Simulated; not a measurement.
# ThBr4 (I4_1/amd): La_Th, q = 0

Aim: the structure, spin and electronic states of La_Th in ThBr4 (I4_1/amd) with charge 0. The model is a cell of 80 host atoms with 1 Th taken out and 1 La put in.

Method: plane-wave PAW DFT, PBEsol; relaxation and single points of a defect supercell.

## Step 1: The starting structure

The cell holds 80 atoms: 15 Th, 64 Br and 1 La. Cell: a = 14.884 Å, b = 14.884 Å, c = 14.884 Å, α = 106.6°, β = 106.6°, γ = 115.4°. It derives from ThBr4 (space group I4_1/amd). Nearest the centre at fractional (0.500, 0.500, 0.500): La72 at 0.00 Å, Br48 at 2.86 Å, Br53 at 2.86 Å, Br9 at 2.86 Å, Br75 at 2.86 Å, Br67 at 3.06 Å, Br14 at 3.06 Å, Br10 at 3.06 Å.

Coordinates:

```xyz
80
Lattice="-8.8967 8.8967 7.9516 8.8967 -8.8967 7.9516 8.8967 8.8967 -7.9516" Properties=species:S:1:pos:R:3 pbc="T T T"
Th    0.0000    4.4483    1.9879
Th    0.0000    0.0000    0.0000
Br    4.4483   -1.6469    3.3827
Br    1.6469    0.0000    5.3706
Br    2.8015    0.0000    0.5932
Br    0.0000    1.6469    2.5811
Br    4.4483    2.8015   -1.3947
Br    6.0952    0.0000    0.5932
Br    4.4483    1.6469    3.3827
Br    2.8015    4.4483    1.3947
Th    4.4483    8.8967   -1.9879
Th    4.4483    4.4483   -3.9758
Br    8.8967    2.8015   -0.5932
Br    6.0952    4.4483    1.3947
Br    7.2498    4.4483   -3.3827
Br    4.4483    6.0952   -1.3947
Br    8.8967    7.2498   -5.3706
Br   10.5435    4.4483   -3.3827
Br    8.8967    6.0952   -0.5932
Br    7.2498    8.8967   -2.5811
Th    4.4483    0.0000    5.9637
Th    4.4483   -4.4483    3.9758
Br    8.8967   -6.0952    7.3585
Br    6.0952   -4.4483    9.3464
Br    7.2498   -4.4483    4.5690
Br    4.4483   -2.8015    6.5569
Br    8.8967   -1.6469    2.5811
Br   10.5435   -4.4483    4.5690
Br    8.8967   -2.8015    7.3585
Br    7.2498    0.0000    5.3706
Th    8.8967    4.4483    1.9879
Th    8.8967    0.0000    0.0000
Br   13.3450   -1.6469    3.3827
Br   10.5435    0.0000    5.3706
Br   11.6981    0.0000    0.5932
Br    8.8967    1.6469    2.5811
Br   13.3450    2.8015   -1.3947
Br   14.9919    0.0000    0.5932
Br   13.3450    1.6469    3.3827
Br   11.6981    4.4483    1.3947
Th   -4.4483    8.8967    5.9637
Th   -4.4483    4.4483    3.9758
Br    0.0000    2.8015    7.3585
Br   -2.8015    4.4483    9.3464
Br   -1.6469    4.4483    4.5690
Br   -4.4483    6.0952    6.5569
Br    0.0000    7.2498    2.5811
Br    1.6469    4.4483    4.5690
Br    0.0000    6.0952    7.3585
Br   -1.6469    8.8967    5.3706
Th    0.0000   13.3450    1.9879
Th    0.0000    8.8967    0.0000
Br    4.4483    7.2498    3.3827
Br    1.6469    8.8967    5.3706
Br    2.8015    8.8967    0.5932
Br    0.0000   10.5435    2.5811
Br    4.4483   11.6981   -1.3947
Br    6.0952    8.8967    0.5932
Br    4.4483   10.5435    3.3827
Br    2.8015   13.3450    1.3947
Th    0.0000    4.4483    9.9395
Th    0.0000    0.0000    7.9516
Br    4.4483   -1.6469   11.3343
Br    1.6469    0.0000   13.3222
Br    2.8015    0.0000    8.5448
Br    0.0000    1.6469   10.5327
Br    4.4483    2.8015    6.5569
Br    6.0952    0.0000    8.5448
Br    4.4483    1.6469   11.3343
Br    2.8015    4.4483    9.3464
Th    4.4483    8.8967    5.9637
La    4.4483    4.4483    3.9758
Br    8.8967    2.8015    7.3585
Br    6.0952    4.4483    9.3464
Br    7.2498    4.4483    4.5690
Br    4.4483    6.0952    6.5569
Br    8.8967    7.2498    2.5811
Br   10.5435    4.4483    4.5690
Br    8.8967    6.0952    7.3585
Br    7.2498    8.8967    5.3706
```

Known beforehand: the electronic dielectric constant, (4.85, 4.85, 4.38), and the static one, (12.45, 12.45, 7.43), from a response run on this crystal (DFPT, PBEsol) at that run's own cell.

The cell's shortest repeat is 14.9 Å.

Spin is on, and the cell's moment is fixed at 1 μB.

## Step 2: Relaxation, PBEsol

Each atom starts 0.05 Å or so off its site in a random direction: a symmetric start keeps its symmetry, and would miss off-centre moves and Jahn–Teller distortions. Forces are taken at the zone centre alone. The electron count is odd, so at least one spin is unpaired; this run locks the moment at 1 μB.

q0_M1.relax/input.yaml

```yaml
crystal:
  lattice:
    - [-4.44833066, 4.44833066, 3.97581509]
    - [4.44833066, -4.44833066, 3.97581509]
    - [4.44833066, 4.44833066, -3.97581509]
  atoms:
    - { symbol: Th, position: [0.75, 0.25, 0.5] }
    - { symbol: Th, position: [0.0, 0.0, 0.0] }
    - { symbol: Br, position: [0.240292, 0.925404, 0.314888] }
    - { symbol: Br, position: [0.675404, 0.860516, 0.185112] }
    - { symbol: Br, position: [0.074596, 0.389484, 0.314888] }
    - { symbol: Br, position: [0.509708, 0.324596, 0.185112] }
    - { symbol: Br, position: [0.139484, 0.324596, 0.814888] }
    - { symbol: Br, position: [0.074596, 0.759708, 0.685112] }
    - { symbol: Br, position: [0.610516, 0.925404, 0.685112] }
    - { symbol: Br, position: [0.675404, 0.490292, 0.814888] }
  supercell: [2, 2, 2]
  defects: [{ substitution: { at: 71, symbol: La } }]
basis:
  ecutwfc: 420
  xc_grid: 2
hamiltonian:
  xc: pbesol
  pseudopotentials: { kind: paw, paw: { folder: soft_1 }, xc_functional: pbe }
kpoints:
  mp_grid: { grid: [1, 1, 1] }
magnetization:
  spin_polarized: true
  initial_magnetization: 1
  spin_locking: { lock_magnetization: hard }
scf:
  occupations: { method: fixed }
  max_iter: 100
output:
  forces: true
  charged_corrections:
    epsilon: [4.85, 4.85, 4.38]
    static_epsilon: [12.45, 12.45, 7.43]
    defect_position: [0.5, 0.5, 0.5]
relax:
  f_tol: 0.02
  max_steps: 60
  random_displacement: { amplitude: 0.05, seed: 666 }
checkpoint:
  write: "../q0_M1.relax.run"
  compress: false
  write_wavefunctions: true
  write_every: 100000
```

Command:

```console
$ dft run input.yaml --threads 4 --pin off --max-ram 17899MiB --backend cpu --events-out ev --progress --plain --runs-dir out
```

Numbers of over 12 decimals in the logs are rounded to 6 here.

The log of the run:

```text
[... repeated set-up lines and file paths are left out, and long positions are rounded to six places ...]
Engine: dft, aarch64-unknown-linux-gnu
Pseudopotentials: kind: paw
Pseudopotential: Th, paw, valence charge 12, recommended cutoff 420 eV (normal), soft_1/Th.paw
Pseudopotential: Br, paw, valence charge 7, recommended cutoff 420 eV (normal), soft_1/Br.paw
Pseudopotential: La, paw, valence charge 11, recommended cutoff 420 eV (normal), soft_1/La.paw
Functional definition: PBEsol
  exchange = pbesol_x
  correlation = pbesol_c
Crystal: 80 atoms, lattice volume = 2517.505 Å³
Basis set: ecut = 420 eV, 49135 PW (Γ), exchange–correlation on 200×200×200 points (8 copies of the dense FFT grid, shifted against one another)
Bands: 400, of which v1, the nominal top of the filled ones, is band 320 counted from 1 (319 counted from 0)
Symmetry: 1 space group operations
k-points: 1
Non-local potential: Th, projectors of the file, l = 0: 3, l = 1: 2, l = 2: 2, l = 3: 3
Non-local potential: Br, projectors of the file, l = 0: 2, l = 1: 2, l = 2: 2
Non-local potential: La, projectors of the file, l = 0: 3, l = 1: 2, l = 2: 2, l = 3: 3
PAW form: soft (Blöchl's): semilocal exchange-correlation on the pseudo side does not see the compensation charge
PAW frozen core: Th, regenerated for the run's functional, and the local potential with it (the file was generated under x = pbe(κ = 0.804, μ = 0.219515), c = pbe(β = 0.066725))
PAW frozen core: Br, regenerated for the run's functional, and the local potential with it (the file was generated under x = pbe(κ = 0.804, μ = 0.219515), c = pbe(β = 0.066725))
PAW frozen core: La, regenerated for the run's functional, and the local potential with it (the file was generated under x = pbe(κ = 0.804, μ = 0.219515), c = pbe(β = 0.066725))
PAW one-centre angular grid: Th, 590 points (default); XC on 64 Gauss nodes
PAW one-centre angular grid: Br, 110 points (default); XC on 64 Gauss nodes
PAW one-centre angular grid: La, 590 points (default); XC on 64 Gauss nodes
Initial density: superposition of atomic densities (chi_scale 0.1, normalization cell, long waves kept (reshape's long-wave potential 0.02 eV rms))
Starting moments: Σ|m| = 1 μB on 80 of 80 sites
Initial wavefunctions: pseudopotential atomic-orbital guess
Functional: x = pbesol(κ = 0.804, μ = 0.123457), c = pbesol(β = 0.046)
SCF iter   1: F=—  HF=-377382.238200 eV  |F-HF|=—  |Δ(HF+E_count)|=         —  Δρ=2.25e-2 (↑2.24e-2 ↓2.25e-2)  dr2=1.81e2  dr2_m=3.49e-3  M=1.000 μB ∫|m|=1.039 μB  β_m=0.30  ethr=3.10e-3  ⟨swp⟩=3.0  Hψ=2436  notcnv=0  defer=146
preconditioner: auto → Resta (q_TF=auto, 2.171 Å⁻¹)  ε∞=7.9  [insulator: Δε(μ)=0.212 eV  Ē_g=6.356 eV  n_scr=424 (ndim 8)  ℏωp=16.7 eV  f_vac=0.004  ε∞_Penn≈7.9]
spin=Collinear: Resta preconditioning applied to the charge; magnetization (m = ρ↑ − ρ↓) channel mixes plain (no charge-response kernel on spin).
SCF iter   2: F=—  HF=-377362.241404 eV  |F-HF|=—  |Δ(HF+E_count)|=    2.00e1  Δρ=9.21e-3 (↑9.21e-3 ↓9.14e-3)  dr2=2.41e1  dr2_m=1.93e-3  M=1.000 μB ∫|m|=1.099 μB  β_m=0.35  ethr=3.10e-3  ⟨swp⟩=4.0  Hψ=1692  notcnv=0  defer=105
SCF iter   3: F=—  HF=-377358.357289 eV  |F-HF|=—  |Δ(HF+E_count)|=    3.88e0  Δρ=5.27e-3 (↑5.25e-3 ↓5.27e-3)  dr2=6.59e0  dr2_m=1.71e-3  M=1.000 μB ∫|m|=1.073 μB  β_m=0.49  ethr=3.10e-3  ⟨swp⟩=4.0  Hψ=1367  notcnv=0  defer=120
SCF iter   4: F=—  HF=-377356.816667 eV  |F-HF|=—  |Δ(HF+E_count)|=    1.54e0  Δρ=1.62e-3 (↑1.60e-3 ↓1.62e-3)  dr2=5.19e-1  dr2_m=7.89e-4  M=1.000 μB ∫|m|=1.113 μB  β_m=0.61  ethr=1.03e-3  ⟨swp⟩=2.5  Hψ=1328  notcnv=0  defer=130
SCF iter   5: F=—  HF=-377356.762189 eV  |F-HF|=—  |Δ(HF+E_count)|=   5.45e-2  Δρ=5.56e-4 (↑5.37e-4 ↓5.56e-4)  dr2=5.19e-2  dr2_m=1.41e-4  M=1.000 μB ∫|m|=1.126 μB  β_m=0.81  ethr=8.12e-5  ⟨swp⟩=3.5  Hψ=1086  notcnv=0  defer=157
SCF iter   6: F=—  HF=-377356.794288 eV  |F-HF|=—  |Δ(HF+E_count)|=   3.21e-2  Δρ=1.47e-4 (↑1.47e-4 ↓1.46e-4)  dr2=4.04e-3  dr2_m=3.30e-6  M=1.000 μB ∫|m|=1.126 μB  β_m=0.90  ethr=8.13e-6  ⟨swp⟩=3.5  Hψ=1208  notcnv=0  defer=157
SCF iter   7: F=—  HF=-377356.799827 eV  |F-HF|=—  |Δ(HF+E_count)|=   5.54e-3  Δρ=5.05e-5 (↑3.93e-5 ↓5.05e-5)  dr2=3.90e-4  dr2_m=5.73e-6  M=1.000 μB ∫|m|=1.124 μB  β_m=0.95  ethr=6.33e-7  ⟨swp⟩=2.0  Hψ=1306  notcnv=0  defer=157
SCF iter   8: F=—  HF=-377356.800179 eV  |F-HF|=—  |Δ(HF+E_count)|=   3.52e-4  Δρ=3.57e-5 (↑1.41e-5 ↓3.57e-5)  dr2=1.19e-4  dr2_m=5.21e-6  M=1.000 μB ∫|m|=1.123 μB  β_m=0.86  ethr=6.11e-8  ⟨swp⟩=2.0  Hψ=1252  notcnv=0  defer=157
SCF iter   9: F=—  HF=-377356.800189 eV  |F-HF|=—  |Δ(HF+E_count)|=   9.98e-6  Δρ=6.36e-6 (↑5.15e-6 ↓6.36e-6)  dr2=5.92e-6  dr2_m=6.60e-8  M=1.000 μB ∫|m|=1.123 μB  β_m=0.93  ethr=1.56e-9  ⟨swp⟩=3.0  Hψ=2564  notcnv=0
SCF iter  10: F=-377356.800192 eV  HF=-377356.800192 eV  |F-HF|=3.78e-8  |Δ(HF+E_count)|=   2.79e-6  Δρ=2.10e-6 (↑1.55e-6 ↓2.10e-6)  dr2=6.56e-7  dr2_m=9.38e-9  M=1.000 μB ∫|m|=1.123 μB  ethr=9.27e-10  ⟨swp⟩=3.0  Hψ=2056  notcnv=0
SCF 1 converged in 10 iterations: F = -377356.800192 eV  dr2 = 6.56e-7
  greatest PAW one-centre occupation: 0.980 electrons in one spin orbital (limit 2), on the Th atom at site 20 (counted from 0), in its partial waves of l = 0
relax step   1: F+E_penalty+E_count = -377356.80019165 eV  Δ(F+E_penalty+E_count) = +0.000e0 eV  max|allowed force component| = 1.053e0 eV/Å  Δτ_max = 0.0000 Å  (10 SCF iters, dr2 threshold 1.00e-5 eV, accepted)
[... the SCF cycles and remarks between the steps are left out from here to the last step ...]
relax step   2: F+E_penalty+E_count = -377357.38086941 eV  Δ(F+E_penalty+E_count) = -5.807e-1 eV  max|allowed force component| = 4.996e-1 eV/Å  Δτ_max = 0.1860 Å  (7 SCF iters, dr2 threshold 6.93e-5 eV, accepted)
relax step   3: F+E_penalty+E_count = -377357.64717000 eV  Δ(F+E_penalty+E_count) = -2.663e-1 eV  max|allowed force component| = 5.148e-2 eV/Å  Δτ_max = 0.0806 Å  (6 SCF iters, dr2 threshold 1.56e-5 eV, accepted)
SCF iter   1: F=—  HF=-377357.651453 eV  |F-HF|=—  |Δ(HF+E_count)|=         —  Δρ=2.10e-4 (↑2.07e-4 ↓2.10e-4)  dr2=4.57e-3  dr2_m=7.18e-6  M=1.000 μB ∫|m|=1.129 μB  β_m=0.30  ethr=2.14e-5  ⟨swp⟩=6.5  Hψ=1586  notcnv=0  defer=157
SCF iter   2: F=—  HF=-377357.651189 eV  |F-HF|=—  |Δ(HF+E_count)|=   2.64e-4  Δρ=1.48e-4 (↑1.46e-4 ↓1.48e-4)  dr2=2.00e-3  dr2_m=3.58e-6  M=1.000 μB ∫|m|=1.129 μB  β_m=0.60  ethr=7.15e-7  ⟨swp⟩=3.0  Hψ=1470  notcnv=0  defer=157
SCF iter   3: F=—  HF=-377357.650891 eV  |F-HF|=—  |Δ(HF+E_count)|=   2.98e-4  Δρ=2.64e-5 (↑2.57e-5 ↓2.64e-5)  dr2=6.32e-5  dr2_m=1.71e-7  M=1.000 μB ∫|m|=1.129 μB  β_m=0.68  ethr=3.13e-7  ⟨swp⟩=2.0  Hψ=1277  notcnv=0  defer=147
SCF iter   4: F=—  HF=-377357.651185 eV  |F-HF|=—  |Δ(HF+E_count)|=   2.94e-4  Δρ=6.49e-6 (↑6.43e-6 ↓6.49e-6)  dr2=6.40e-6  dr2_m=7.66e-9  M=1.000 μB ∫|m|=1.129 μB  β_m=0.78  ethr=9.88e-9  ⟨swp⟩=2.0  Hψ=1008  notcnv=0  defer=142
SCF iter   5: F=—  HF=-377357.651187 eV  |F-HF|=—  |Δ(HF+E_count)|=   1.98e-6  Δρ=2.07e-6 (↑2.03e-6 ↓2.07e-6)  dr2=8.57e-7  dr2_m=3.08e-10  M=1.000 μB ∫|m|=1.129 μB  β_m=0.84  ethr=1.00e-9  ⟨swp⟩=2.0  Hψ=1069  notcnv=0  defer=141
SCF iter   6: F=-377357.651187 eV  HF=-377357.651187 eV  |F-HF|=2.72e-8  |Δ(HF+E_count)|=   3.17e-7  Δρ=6.64e-7 (↑6.59e-7 ↓6.64e-7)  dr2=9.56e-8  dr2_m=5.03e-11  M=1.000 μB ∫|m|=1.129 μB  ethr=1.56e-11  ⟨swp⟩=2.0  Hψ=2742  notcnv=0
SCF 4 converged in 6 iterations: F = -377357.651187 eV  dr2 = 9.56e-8
relax step   4: F+E_penalty+E_count = -377357.65118702 eV  Δ(F+E_penalty+E_count) = -4.017e-3 eV  max|allowed force component| = 7.373e-3 eV/Å  Δτ_max = 0.0186 Å  (6 SCF iters, accepted)
NSCF: frozen V_eff on 1 k-points
the band table was solved once a step of the walk had ended and its energy, with any forces and stress, was formed, with the checks that follow a solve (3801 applications of the Hamiltonian). They found nothing against the state; [...]
SCF converged after 6 iterations
Stability checked in part: among states of this total moment the steps that led to this state did not find it unstable. No probe was made; neither looks for a lower state of another moment (fixed_total_moment; see scf.lower_state_search)
Magnetization: 1.0000 μB (320.0000 up, 319.0000 down)
Absolute magnetization: 1.1145 μB (∫|ρ↑−ρ↓|, with the PAW one-centre terms)
Spin contamination: 0.0002 ħ² per cell (⟨S²⟩ above its minimum at these occupations)
Per-site moments (μB) at R_I (Å): [(-0.000753025, 1.163255), (-0.00087798, 1.176911), (0.012562, 1.171432), [... 77 left out ...]
Free energy (F): -377357.651187 eV
Harris-Foulkes:  -377357.651187 eV  (|F-HF|=2.72e-8)
Internal energy: -377357.651187 eV  (E = F + TS)
E sigma→0 (E₀):  -377357.651187 eV
Fermi energy:    4.576395 (↑ 4.576395, ↓ 4.321781) eV
--- Per-component energies (eV) ---
  E_band       = -2366.620205
  E_kinetic    = 11949.167289
  E_local      = -22458.508056  (includes V_loc(G=0)·N_el)
  E_nonlocal   = 5691.478708
  E_hartree    = 6704.609522
  E_xc         = -21514.215640
  E_vxc        = -9799.300796  (∫ρ·V_xc dr)
  E_paw        = -325645.782933  (= ΣΔE_a)
  E_vpaw       = -1158.675802  (= ΣTr[D̂ρ^β])
  E_aug_tail   = -0.000059  (compensation charges beyond the density's cutoff)
  E_ewald      = -32092.530994
  E_core_change = 8.130975  (= ΣΔE_core)
  E_smearing   = -0.000000  (= −TS)
  E_closure    = 0.000000  (closes the sum)
  Σ components = -377357.651187   (vs F -377357.651187, Δ=0.00e0)
--- Forces (eV/Å), atoms counted from 1 ---
  atom   1  Th     0.00311947     0.00512933    -0.00682141
  atom   2  Th    -0.00420575     0.00279932    -0.00436462
  [... 6 atoms left out ...]
  atom   9  Br    -0.00048189     0.00067626     0.00087451
  atom  10  Br    -0.00671068     0.00217713     0.00353056
  [... 3 atoms left out ...]
  atom  14  Br    -0.00168461     0.00136163     0.00537767
  [... 6 atoms left out ...]
  atom  21  Th     0.00094011    -0.00411829     0.00701857
  [... 26 atoms left out ...]
  atom  48  Br    -0.00142186     0.00110902     0.00063541
  [... 4 atoms left out ...]
  atom  53  Br    -0.00014625     0.00209156     0.00123209
  [... 13 atoms left out ...]
  atom  67  Br     0.00031971    -0.00205694    -0.00645098
  [... 4 atoms left out ...]
  atom  72  La     0.00198044    -0.00171864    -0.00121025
  [... 2 atoms left out ...]
  atom  75  Br     0.00190190     0.00014692    -0.00148952
  atom  76  Br    -0.00102207     0.00159566    -0.00148366
  [... 4 atoms left out ...]
  max |Σ_I F_I| component: 5.95e-5 eV/Å
--- Band table (eV) ---
  k-point 0 ↑: bands = ["-34.2495", "-34.2398", "-34.2396", "-34.2380", [... 392 left out ...] "7.9840", "8.0044", "8.0087", "8.0089"]
  k-point 0 ↓: bands = ["-34.2500", "-34.2403", "-34.2400", "-34.2384", [... 392 left out ...] "7.9839", "8.0045", "8.0088", "8.0090"]
--- Relaxed structure (4 steps of the walk, 4 accepted, 0 SCFs on fresh bases) ---
  F+E_penalty+E_count = -377357.65118702 eV   max|allowed force component| = 7.373e-3 eV/Å
  atoms:
    - { symbol: Th, position: [0.375915, 0.127840, 0.251450] }
    - { symbol: Th, position: [0.000111, -0.000397, -4.3823746584029316e-5] }
    [... 6 atoms left out ...]
    - { symbol: Br, position: [0.303453, 0.465709, 0.338788] }
    - { symbol: Br, position: [0.333132, 0.238810, 0.405288] }
    [... 3 atoms left out ...]
    - { symbol: Br, position: [0.332863, 0.428121, 0.594762] }
    [... 6 atoms left out ...]
    - { symbol: Th, position: [0.374996, 0.623652, 0.251470] }
    [... 26 atoms left out ...]
    - { symbol: Br, position: [0.533966, 0.373158, 0.337928] }
    [... 4 atoms left out ...]
    - { symbol: Br, position: [0.626686, 0.465397, 0.661687] }
    [... 13 atoms left out ...]
    - { symbol: Br, position: [0.571667, 0.666410, 0.404906] }
    [... 4 atoms left out ...]
    - { symbol: La, position: [0.499781, 0.500039, 0.500049] }
    [... 2 atoms left out ...]
    - { symbol: Br, position: [0.534026, 0.696309, 0.661208] }
    - { symbol: Br, position: [0.761117, 0.667034, 0.595115] }
    [... 4 atoms left out ...]
```

Wall time 3.8 min (4 threads of Arm Neoverse V2, shared host); peak memory 5.4 GiB; 15 min of CPU time.

Relaxation path:

```tsv
step	energy less that of the first step (eV)	largest force component (eV/Å)
1	0.0000	1.0530
2	-0.5807	0.4996
3	-0.8470	0.0515
4	-0.8510	0.0074
```

The atoms that moved most (Å, from the sites as typed, ahead of the random displacement, the mean shift of all atoms taken out):

```tsv
atom	dx	dy	dz	length
Br53	0.002	0.075	0.042	0.086
Br75	0.075	-0.006	-0.041	0.086
Br9	0.007	-0.073	0.042	0.085
Br48	-0.073	-0.008	-0.041	0.084
Br14	0.042	-0.001	-0.071	0.082
Br67	-0.005	-0.039	0.070	0.080
Br76	0.007	0.039	0.069	0.080
Br10	-0.037	0.000	-0.068	0.077
```

The largest force component ends at 0.0074 eV/Å, within the tolerance of 0.02 eV/Å. The energy fell by 0.85 eV, counted from the randomly displaced start.

Neighbours of La72 at the end:

```tsv
atom	distance (Å)
Br75	2.928
Br53	2.928
Br48	2.928
Br9	2.928
Br10	3.139
Br76	3.140
Br67	3.142
Br14	3.144
```

[end of part 1 of 2]

[Logs are printed without paths, hosts, clocks, repeated set-up lines and the standing remarks that a program may print on its own settings, such as how far it seeks lower states.]

[Hosts, paths, dates, database ids (printed as entryN), source tags and the programs' standing remarks are cut or masked in the printed files.]

[A defect's name tells the site on which it was built; relaxed atoms can leave that site.]

[For some hosts the program warned that the k-mesh of the response run may be too coarse for force constants and the static dielectric constant; such warnings are not shown here.]
